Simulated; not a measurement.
## Sensitivity of the G0W0 gap of BaTiO3 (Barioperovskite)

Aim: change settings of a G0W0 run on BaTiO3 (Barioperovskite) and see what moves.

Method: G0W0 on LDA, plane waves, PAW; PAW set soft_1.

## Step 1: Starting point

The structure is orthorhombic, space group Amm2 (No. 38). Conventional cell: a = 3.986 Å, b = 5.674 Å, c = 5.690 Å, α = 90.00°, β = 90.00°, γ = 90.00°. Ba has 12 O at 2.77 to 2.92 Å nearest. Nearest to Ti lie 6 O at 1.93 to 2.09 Å. O has 2 Ti at 2.00 Å and 4 Ba at 2.77 to 2.92 Å nearest. Nearest to O lie 2 Ti at 1.93 to 2.09 Å and 4 Ba at 2.81 to 2.84 Å. Farther neighbours and most contacts between anions are not listed.

Coordinates:

```cif
data_structure
_symmetry_space_group_name_H-M 'P 1'
_symmetry_Int_Tables_number 1
_cell_length_a 3.9855
_cell_length_b 4.0178
_cell_length_c 4.0178
_cell_angle_alpha 89.834
_cell_angle_beta 90.000
_cell_angle_gamma 90.000
_cell_volume 64.34
loop_
_atom_site_label
_atom_site_type_symbol
_atom_site_fract_x
_atom_site_fract_y
_atom_site_fract_z
_atom_site_occupancy
Ba1 Ba 0.00000 0.00000 0.00000 1
Ti2 Ti 0.50000 0.51240 0.51240 1
O3 O 0.00000 0.48740 0.48740 1
O4 O 0.50000 0.50524 0.99184 1
O5 O 0.50000 0.99184 0.50524 1
```

The cell and positions come from the Crystallography Open Database and are kept as given unless a step says otherwise. Spin-orbit coupling is left out unless a step names it.

## Step 2: The base run: 4×4×4 mesh, 146 empty bands, screening to 100 eV, PAW set soft_1 files

G0W0 replaces the xc potential by the self-energy, built once from these orbitals. Only a window of levels is corrected, while the sums run over the empty bands that the input names. This step takes PAW set soft_1 files.

Contents of input.yaml:

```yaml
crystal:
  lattice:
    - [3.9855, 0.0, 0.0]
    - [0.0, 2.8369, 2.84515]
    - [0.0, -2.8369, 2.84515]
  atoms:
    - { symbol: Ba, position: [0.0, 0.0, 0.0] }
    - { symbol: Ti, position: [0.5, 0.5124, 0.5124] }
    - { symbol: O, position: [0.0, 0.4874, 0.4874] }
    - { symbol: O, position: [0.5, 0.50524, 0.99184] }
    - { symbol: O, position: [0.5, 0.99184, 0.50524] }
kpoints:
  mp_grid: { grid: [4, 4, 4] }
hamiltonian:
  xc: lda
  pseudopotentials: { kind: paw, paw: { folder: soft_1 }, xc_functional: pbe }
scf:
  occupations: { method: fixed }
gw:
  n_empty_bands: 146
  ecut_chi: 100
  qp_bands: [v2, c2]
  qp_kpoints: band_edges
  screening: { model: contour_deformation }
```

Command:

```bash
> dft run input.yaml --threads 2 --pin off --max-ram 73728MiB --backend cuda --events-out ev --progress --plain --runs-dir out --devices 1 --max-vram 13GiB
```

Numbers of over 12 decimals in the logs are rounded to 6 here.

What it wrote:

```text
GPUs: using 1 of 1 available (devices: 1).
Engine: dft, x86_64-unknown-linux-gnu
Pseudopotentials: kind: paw
Pseudopotential: Ba, paw, valence charge 10, recommended cutoff 420 eV (normal), soft_1/Ba.paw
Pseudopotential: Ti, paw, valence charge 12, recommended cutoff 420 eV (normal), soft_1/Ti.paw
Pseudopotential: O, paw, valence charge 6, recommended cutoff 420 eV (normal), soft_1/O.paw
Functional definition: SPW92
  exchange = slater_x
  correlation = pw_c
device memory: the entry about to start is reckoned to put 0.7 GiB on a device that reports 53.0 GiB free (of which the cap on the GPU budget leaves the run 13.0 GiB)
GPU FFT provider: cuFFT
GPU libraries: cuBLAS 13.8.2, cuFFT 12.4.0, cuSOLVER 12.3.4
Crystal: 5 atoms, lattice volume = 64.337 Å³
Basis set: ecut = 420 eV, 1249 PW (Γ)
Bands: 25, of which v1, the nominal top of the filled ones, is band 20 counted from 1 (19 counted from 0)
Symmetry: 4 space group operations
Space group: Amm2 (ITA 38), of the structure as read, at distance tolerance 4.0e-5 Å
k-points: 21 of 64 (time reversal used)
Non-local potential: Ba, projectors of the file, l = 0: 3, l = 1: 2, l = 2: 2, l = 3: 2
Non-local potential: Ti, projectors of the file, l = 0: 3, l = 1: 2, l = 2: 3, l = 3: 1
Non-local potential: O, projectors of the file, l = 0: 2, l = 1: 2, l = 2: 1
PAW form: soft (Blöchl's): semilocal exchange-correlation on the pseudo side does not see the compensation charge
PAW frozen core: Ba, regenerated for the run's functional, and the local potential with it (the file was generated under x = pbe(κ = 0.804, μ = 0.219515), c = pbe(β = 0.066725))
PAW frozen core: Ti, regenerated for the run's functional, and the local potential with it (the file was generated under x = pbe(κ = 0.804, μ = 0.219515), c = pbe(β = 0.066725))
PAW frozen core: O, regenerated for the run's functional, and the local potential with it (the file was generated under x = pbe(κ = 0.804, μ = 0.219515), c = pbe(β = 0.066725))
PAW one-centre angular grid: Ba, 194 points (default); XC on 64 Gauss nodes
PAW one-centre angular grid: Ti, 590 points (default); XC on 64 Gauss nodes
PAW one-centre angular grid: O, 110 points (default); XC on 64 Gauss nodes
Initial density: superposition of atomic densities (chi_scale 0.1, normalization cell, long waves kept (reshape's long-wave potential 0.00 eV rms))
Initial wavefunctions: pseudopotential atomic-orbital guess
GPU buffer pool allocated for 19683 grid points (all kernels)
GPU transforms: local potential and band sums: pruned to the plane-wave sphere, on 27×27×27
Functional: x = slater, c = lda
SCF iter   1: F=—  HF=-9905.087786 eV  |F-HF|=—  |Δ(HF+E_count)|=         —  Δρ=5.70e-2  dr2=2.16e0  ethr=3.10e-3  ⟨swp⟩=4.7  Hψ=2018  notcnv=0  defer=37
[...]
k-point 1: bands = [... 16 lower, 8.3931, 8.6264, 9.2677, 9.3741, 11.8258, 12.6127, 12.6681, 13.9792, ... 1 higher]
  k-point 2: bands = [... 16 lower, 7.9946, 8.1633, 9.0570, 9.1397, 11.8912, 13.3826, 13.4106, 13.9760, ... 1 higher]
  k-point 20: bands = [... 16 lower, 7.5059, 9.7964, 9.8326, 9.8428, 14.0196, 14.0614, 14.0720, 16.5054, ... 1 higher]
--- G₀W₀: contour deformation, 6 samples at zero and on the imaginary axis and 1 off it, 64 q-points, 146 empty bands' worth ---
  eigenvalues of the whole cell's RPA ε∞ on this k-mesh (on a slab, of 1 + 4πα/V) = 6.5564, 6.6199, 6.6862; static W/v taken at q = 0 is 0.151044
  gw.qp_kpoints: band_edges: 15 of 21 stored k-points solved, in 1 pass; an edge of the gap read off the rows below is read off those points alone
    valence top: of the k-points left out ik 17 came nearest to being solved in a further pass, in band 19 (counted from 1, as in the quasiparticle table): it holds the edge there only if its correction is more favourable than any solved in that band by at least 0.537 eV; those differ by 0.112 eV
    conduction bottom: of the k-points left out ik 4 came nearest to being solved in a further pass, in band 21 (counted from 1, as in the quasiparticle table): it holds the edge there only if its correction is more favourable than any solved in that band by at least 1.028 eV; those differ by 0.049 eV
  `?` marks the rows in doubt; gw_qp.tsv's column doubts and the gw_qp event give each row's grounds
    ik  band        ε_KS         Σx   Σc(E_QP)       V_xc       Z   E_QP_lin       E_QP  E_QP is
     0    19      9.6386   -25.8682     4.4449   -21.4135  0.7245     9.6288     9.6288  root
     0    20      9.6850   -25.9730     4.5050   -21.4534  0.7247     9.6703     9.6704  root
     0    21     11.6643   -12.6281    -6.3881   -20.5685  0.7349    13.2768    13.2165  root
     0    22     11.7283   -12.7556    -6.2764   -20.5747  0.7342    13.3310    13.2711  root
     1    19      9.2677   -25.2933     4.2768   -21.0113  0.7215     9.2626     9.2626  root
     1    20      9.3741   -25.6735     4.4836   -21.1666  0.7221     9.3507     9.3507  root
     1    21     11.8258   -13.0246    -6.3587   -20.9389  0.7310    13.4444    13.3813  root
     1    22     12.6127   -14.0439    -6.3833   -21.9609  0.7135    14.2169    14.1464  root
[...]
13    21     13.6746   -14.7071    -7.2643   -23.5186  0.6830    15.3236    15.2219  root ?
    13    22     13.7062   -14.6841    -7.3186   -23.5431  0.6809    15.3503    15.2465  root ?
[...]
18    19      9.3280   -25.1416     4.7917   -20.2661  0.7118     9.2440     9.2443  root
    18    20      9.8168   -25.6972     4.8260   -20.8313  0.7146     9.7770     9.7770  root
    18    21     13.7080   -14.6894    -7.3086   -23.5430  0.6812    15.3574    15.2531  root ?
    18    22     13.7098   -14.7167    -7.2921   -23.5477  0.6814    15.3518    15.2487  root ?
    20    19      9.8326   -25.7586     4.8333   -20.8921  0.7147     9.7993     9.7993  root
    20    20      9.8428   -25.7535     4.8254   -20.8970  0.7147     9.8116     9.8116  root
    20    21     14.0196   -14.6747    -7.6397   -23.8503  0.6704    15.6652    15.5556  root ?
    20    22     14.0614   -14.7010    -7.7154   -23.9546  0.6675    15.7121    15.5996  root ?
[key lines of the parts left out:]
SCF converged after 9 iterations
Free energy (F): -9904.526772 eV
Fermi energy:    9.842753 eV
```

Run time: 7.9 s. Hardware: 1 × NVIDIA H100 80GB HBM3 (shared by 6 runs) with 2 threads of AMD EPYC 7R13 (Zen 3), shared host; peak memory 1.2 GiB; 8 s of CPU time.

Numbers from this step:

```yaml
bands_summed: 166
rpa_eps_infinity_on_this_mesh_eigenvalues: 6.556, 6.620, 6.686
plane_waves_in_the_screening_matrix: 147
q_points_in_the_mesh: 64
g0w0_gap_on_the_mesh: 3.405 eV
k_of_the_valence_top: -0.5, -0.5, -0.5
k_of_the_conduction_bottom: 0, 0, 0
starting_gap_on_the_mesh: 1.822 eV
z_at_the_valence_top: 0.7147
z_at_the_conduction_bottom: 0.7349
least_direct_g0w0_gap_on_the_computed_points: 3.546 eV
```

The gap on the mesh goes from 1.82 eV to 3.40 eV, a correction of +1.58 eV. Between the two edge states, bare exchange in place of the xc potential would open the gap by 12.80 eV, and correlation takes back 11.21 eV.

## Step 3: Variant: guard bands

Edit input.yaml of step 2 so:

```diff
@@ -19,4 +19,4 @@
 gw:
-  n_empty_bands: 146
-  ecut_chi: 100
+  n_empty_bands: 104
+  ecut_chi: 80
   qp_bands: [v2, c2]
@@ -24 +24,2 @@
   screening: { model: contour_deformation }
+  n_guard_bands: 2
```

What it wrote:

```text
GPUs: using 1 of 1 available (devices: 1).
[...]
GPU FFT provider: cuFFT
GPU libraries: cuBLAS 13.8.2, cuFFT 12.4.0, cuSOLVER 12.3.4
Crystal: 5 atoms, lattice volume = 64.337 Å³
Basis set: ecut = 420 eV, 1249 PW (Γ)
Bands: 25, of which v1, the nominal top of the filled ones, is band 20 counted from 1 (19 counted from 0)
Symmetry: 4 space group operations
[...]
k-points: 21 of 64 (time reversal used)
[...]
GPU buffer pool allocated for 19683 grid points (all kernels)
[...]
SCF iter   1: F=—  HF=-9905.087786 eV  |F-HF|=—  |Δ(HF+E_count)|=         —  Δρ=5.70e-2  dr2=2.16e0  ethr=3.10e-3  ⟨swp⟩=4.7  Hψ=2018  notcnv=0  defer=37
[...]
SCF iter   9: F=-9904.526772 eV  HF=-9904.526772 eV  |F-HF|=2.18e-10  |Δ(HF+E_count)|=   1.05e-8  Δρ=3.84e-6  dr2=7.80e-9  ethr=2.50e-10  ⟨swp⟩=7.5  Hψ=2048  notcnv=0
SCF 1 converged in 9 iterations: F = -9904.526772 eV  dr2 = 7.80e-9
[...]
NSCF: frozen V_eff on 21 k-points, pencils in batches of 32, up to order 100
[...]
NSCF: frozen V_eff on 21 k-points
G₀W₀ screening: q 1/21
[... further progress lines ...]
[...]
SCF converged after 9 iterations
Free energy (F): -9904.526772 eV
[...]
Internal energy: -9904.526772 eV  (E = F + TS)
E sigma→0 (E₀):  -9904.526772 eV
Fermi energy:    9.842753 eV
[...]
--- Band table (eV; the first three rows and the last of 21) ---
  k-point 0: bands = [... 16 lower, 8.7190, 9.5275, 9.6386, 9.6850, 11.6643, 11.7283, 11.8924, 13.9450, ... 1 higher]
[...]
1    22     12.6127   -14.0439    -6.2511   -21.9609  0.7156    14.3670    14.2786  root
[...]
2    22     13.3826   -14.7206    -6.8271   -23.2286  0.6916    15.1789    15.0635  root ?
[...]
6    21     13.3979   -14.7362    -6.9305   -23.3560  0.6900    15.2056    15.0872  root ?
     6    22     13.4583   -14.7295    -6.9583   -23.3771  0.6894    15.2673    15.1476  root ?
[...]
9    22     13.3977   -14.7121    -6.8959   -23.2941  0.6905    15.2012    15.0838  root ?
[...]
13    21     13.6746   -14.7071    -7.1276   -23.5186  0.6853    15.4844    15.3585  root ?
    13    22     13.7062   -14.6841    -7.1823   -23.5431  0.6832    15.5114    15.3829  root ?
[...]
14    22     13.3573   -14.7629    -6.7680   -23.2081  0.6931    15.1475    15.0344  root ?
[...]
15    22     13.4058   -14.7237    -6.8848   -23.2901  0.6908    15.2038    15.0874  root ?
[...]
16    21     13.4128   -14.7184    -6.9395   -23.3467  0.6897    15.2204    15.1017  root ?
    16    22     13.4286   -14.7845    -6.9161   -23.3835  0.6893    15.2293    15.1115  root ?
    18    19      9.3280   -25.1416     4.8900   -20.2661  0.7143     9.3425     9.3425  root
    18    20      9.8168   -25.6972     4.9310   -20.8313  0.7172     9.8818     9.8820  root
    18    21     13.7080   -14.6894    -7.1749   -23.5430  0.6836    15.5156    15.3869  root ?
    18    22     13.7098   -14.7167    -7.1558   -23.5477  0.6837    15.5127    15.3850  root ?
    20    19      9.8326   -25.7586     4.9389   -20.8921  0.7172     9.9049     9.9050  root
    20    20      9.8428   -25.7535     4.9305   -20.8970  0.7173     9.9167     9.9168  root
    20    21     14.0196   -14.6747    -7.5044   -23.8503  0.6727    15.8267    15.6908  root ?
    20    22     14.0614   -14.7010    -7.5828   -23.9546  0.6699    15.8715    15.7323  root ?
```

It took 12 s on 1 × NVIDIA H100 80GB HBM3 (shared by 6 runs) with 2 threads; peak memory 1.1 GiB.

The G0W0 gap on the mesh is 3.431 eV.

Against the base:

```csv
setting,base,variant
empty bands,146,104
screening cutoff (eV),100,80
n guard bands,-,2
```

```csv
quantity,variant,base
starting gap on the mesh,1.822,1.822
G0W0 gap on the mesh,3.431,3.405
least direct G0W0 gap on the computed points,3.559,3.546
Z at the valence top,0.717,0.715
Z at the conduction bottom,0.737,0.735
```

## Step 4: Variant: larger pair-density box

Edit input.yaml of step 3 so:

```diff
@@ -19,4 +19,4 @@
 gw:
-  n_empty_bands: 104
-  ecut_chi: 80
+  n_empty_bands: 146
+  ecut_chi: 100
   qp_bands: [v2, c2]
@@ -24,2 +24,2 @@
   screening: { model: contour_deformation }
-  n_guard_bands: 2
+  ecutfock_ratio: 2
```

What it wrote:

```text
GPUs: using 1 of 1 available (devices: 1).
[...]
GPU FFT provider: cuFFT
GPU libraries: cuBLAS 13.8.2, cuFFT 12.4.0, cuSOLVER 12.3.4
Crystal: 5 atoms, lattice volume = 64.337 Å³
Basis set: ecut = 420 eV, 1249 PW (Γ)
Bands: 25, of which v1, the nominal top of the filled ones, is band 20 counted from 1 (19 counted from 0)
Symmetry: 4 space group operations
[...]
k-points: 21 of 64 (time reversal used)
[...]
GPU buffer pool allocated for 19683 grid points (all kernels)
[...]
SCF iter   1: F=—  HF=-9905.087786 eV  |F-HF|=—  |Δ(HF+E_count)|=         —  Δρ=5.70e-2  dr2=2.16e0  ethr=3.10e-3  ⟨swp⟩=4.7  Hψ=2018  notcnv=0  defer=37
[...]
SCF iter   9: F=-9904.526772 eV  HF=-9904.526772 eV  |F-HF|=2.18e-10  |Δ(HF+E_count)|=   1.05e-8  Δρ=3.84e-6  dr2=7.80e-9  ethr=2.50e-10  ⟨swp⟩=7.5  Hψ=2048  notcnv=0
SCF 1 converged in 9 iterations: F = -9904.526772 eV  dr2 = 7.80e-9
[...]
G₀W₀ screening: q 1/21
[... further progress lines ...]
[...]
SCF converged after 9 iterations
Free energy (F): -9904.526772 eV
[...]
Internal energy: -9904.526772 eV  (E = F + TS)
E sigma→0 (E₀):  -9904.526772 eV
Fermi energy:    9.842753 eV
[...]
--- Band table (eV; the first three rows and the last of 21) ---
  k-point 0: bands = [... 16 lower, 8.7190, 9.5275, 9.6386, 9.6850, 11.6643, 11.7283, 11.8924, 13.9450, ... 1 higher]
  k-point 1: bands = [... 16 lower, 8.3931, 8.6264, 9.2677, 9.3741, 11.8258, 12.6127, 12.6681, 13.9792, ... 1 higher]
  k-point 2: bands = [... 16 lower, 7.9946, 8.1633, 9.0570, 9.1397, 11.8912, 13.3826, 13.4106, 13.9760, ... 1 higher]
  k-point 20: bands = [... 16 lower, 7.5059, 9.7964, 9.8326, 9.8428, 14.0196, 14.0614, 14.0720, 16.5054, ... 1 higher]
[...]
0    19      9.6386   -25.8682     4.4449   -21.4135  0.7245     9.6288     9.6288  root
     0    20      9.6850   -25.9730     4.5050   -21.4534  0.7247     9.6703     9.6704  root
     0    21     11.6643   -12.6281    -6.3881   -20.5685  0.7349    13.2768    13.2165  root
     0    22     11.7283   -12.7556    -6.2764   -20.5747  0.7342    13.3310    13.2711  root
     1    19      9.2677   -25.2933     4.2768   -21.0113  0.7215     9.2626     9.2626  root
     1    20      9.3741   -25.6735     4.4836   -21.1666  0.7221     9.3507     9.3507  root
     1    21     11.8258   -13.0246    -6.3587   -20.9389  0.7310    13.4444    13.3813  root
     1    22     12.6127   -14.0439    -6.3833   -21.9609  0.7135    14.2169    14.1464  root
[...]
13    21     13.6746   -14.7071    -7.2643   -23.5186  0.6830    15.3236    15.2219  root ?
    13    22     13.7062   -14.6841    -7.3186   -23.5431  0.6809    15.3503    15.2465  root ?
[...]
18    19      9.3280   -25.1416     4.7917   -20.2661  0.7118     9.2440     9.2443  root
    18    20      9.8168   -25.6972     4.8260   -20.8313  0.7146     9.7770     9.7770  root
    18    21     13.7080   -14.6894    -7.3086   -23.5430  0.6812    15.3574    15.2531  root ?
    18    22     13.7098   -14.7167    -7.2921   -23.5477  0.6814    15.3518    15.2487  root ?
    20    19      9.8326   -25.7586     4.8333   -20.8921  0.7147     9.7993     9.7993  root
    20    20      9.8428   -25.7535     4.8254   -20.8970  0.7147     9.8116     9.8116  root
    20    21     14.0196   -14.6747    -7.6397   -23.8503  0.6704    15.6652    15.5556  root ?
    20    22     14.0614   -14.7010    -7.7154   -23.9546  0.6675    15.7121    15.5996  root ?
```

It took 8.6 s on 1 × NVIDIA H100 80GB HBM3 (shared by 6 runs) with 2 threads; peak memory 1.2 GiB; 9.2 s of CPU time.

The G0W0 gap on the mesh is 3.405 eV.

Against the base:

```csv
setting,base,variant
ecutfock ratio,-,2
```

```csv
quantity,variant,base
starting gap on the mesh,1.822,1.822
G0W0 gap on the mesh,3.405,3.405
least direct G0W0 gap on the computed points,3.546,3.546
Z at the valence top,0.715,0.715
Z at the conduction bottom,0.735,0.735
```

## Step 5: Outcome

```json
{
  "base": "3.40 eV, 7.9 s",
  "guard bands": "3.43 eV, 12 s",
  "larger pair-density box": "3.40 eV, 8.6 s"
}
```

In words: Guard bands: the gap moves by +0.03 eV. The variant differs from the base in empty bands, screening cutoff and n guard bands together, so the change can't be laid to one of them. Larger pair-density box: the gap moves by +0.00 eV. All runs here use a coarse mesh and modest cutoffs; they test settings and are not final values. The 4×4×4 mesh is coarse for this cell (its supercell is 16 Å along the shortest edge). The RPA ε∞ on it, from the LDA start, is 6.56, 6.62 and 6.69; such meshes misread the long-range screening, most where the gap is narrow. The many-body steps are scalar-relativistic: spin-orbit coupling is not in them.

[Paths, hosts, dates, memory and timing lines, banners, echoed tables and standing remarks are left out of the program output.]

[Logs are printed without paths, hosts, clocks, repeated set-up lines and the standing remarks that a program may print on its own settings, such as how far it seeks lower states.]

[Runs of the session that timed out or met a known fault of the program may be left out.]

[Cells called generated may have been cut or substituted from an entry of the Crystallography Open Database or the Materials Project.]

[Hosts, paths, dates, database ids (printed as entryN), source tags and the programs' standing remarks are cut or masked in the printed files.]
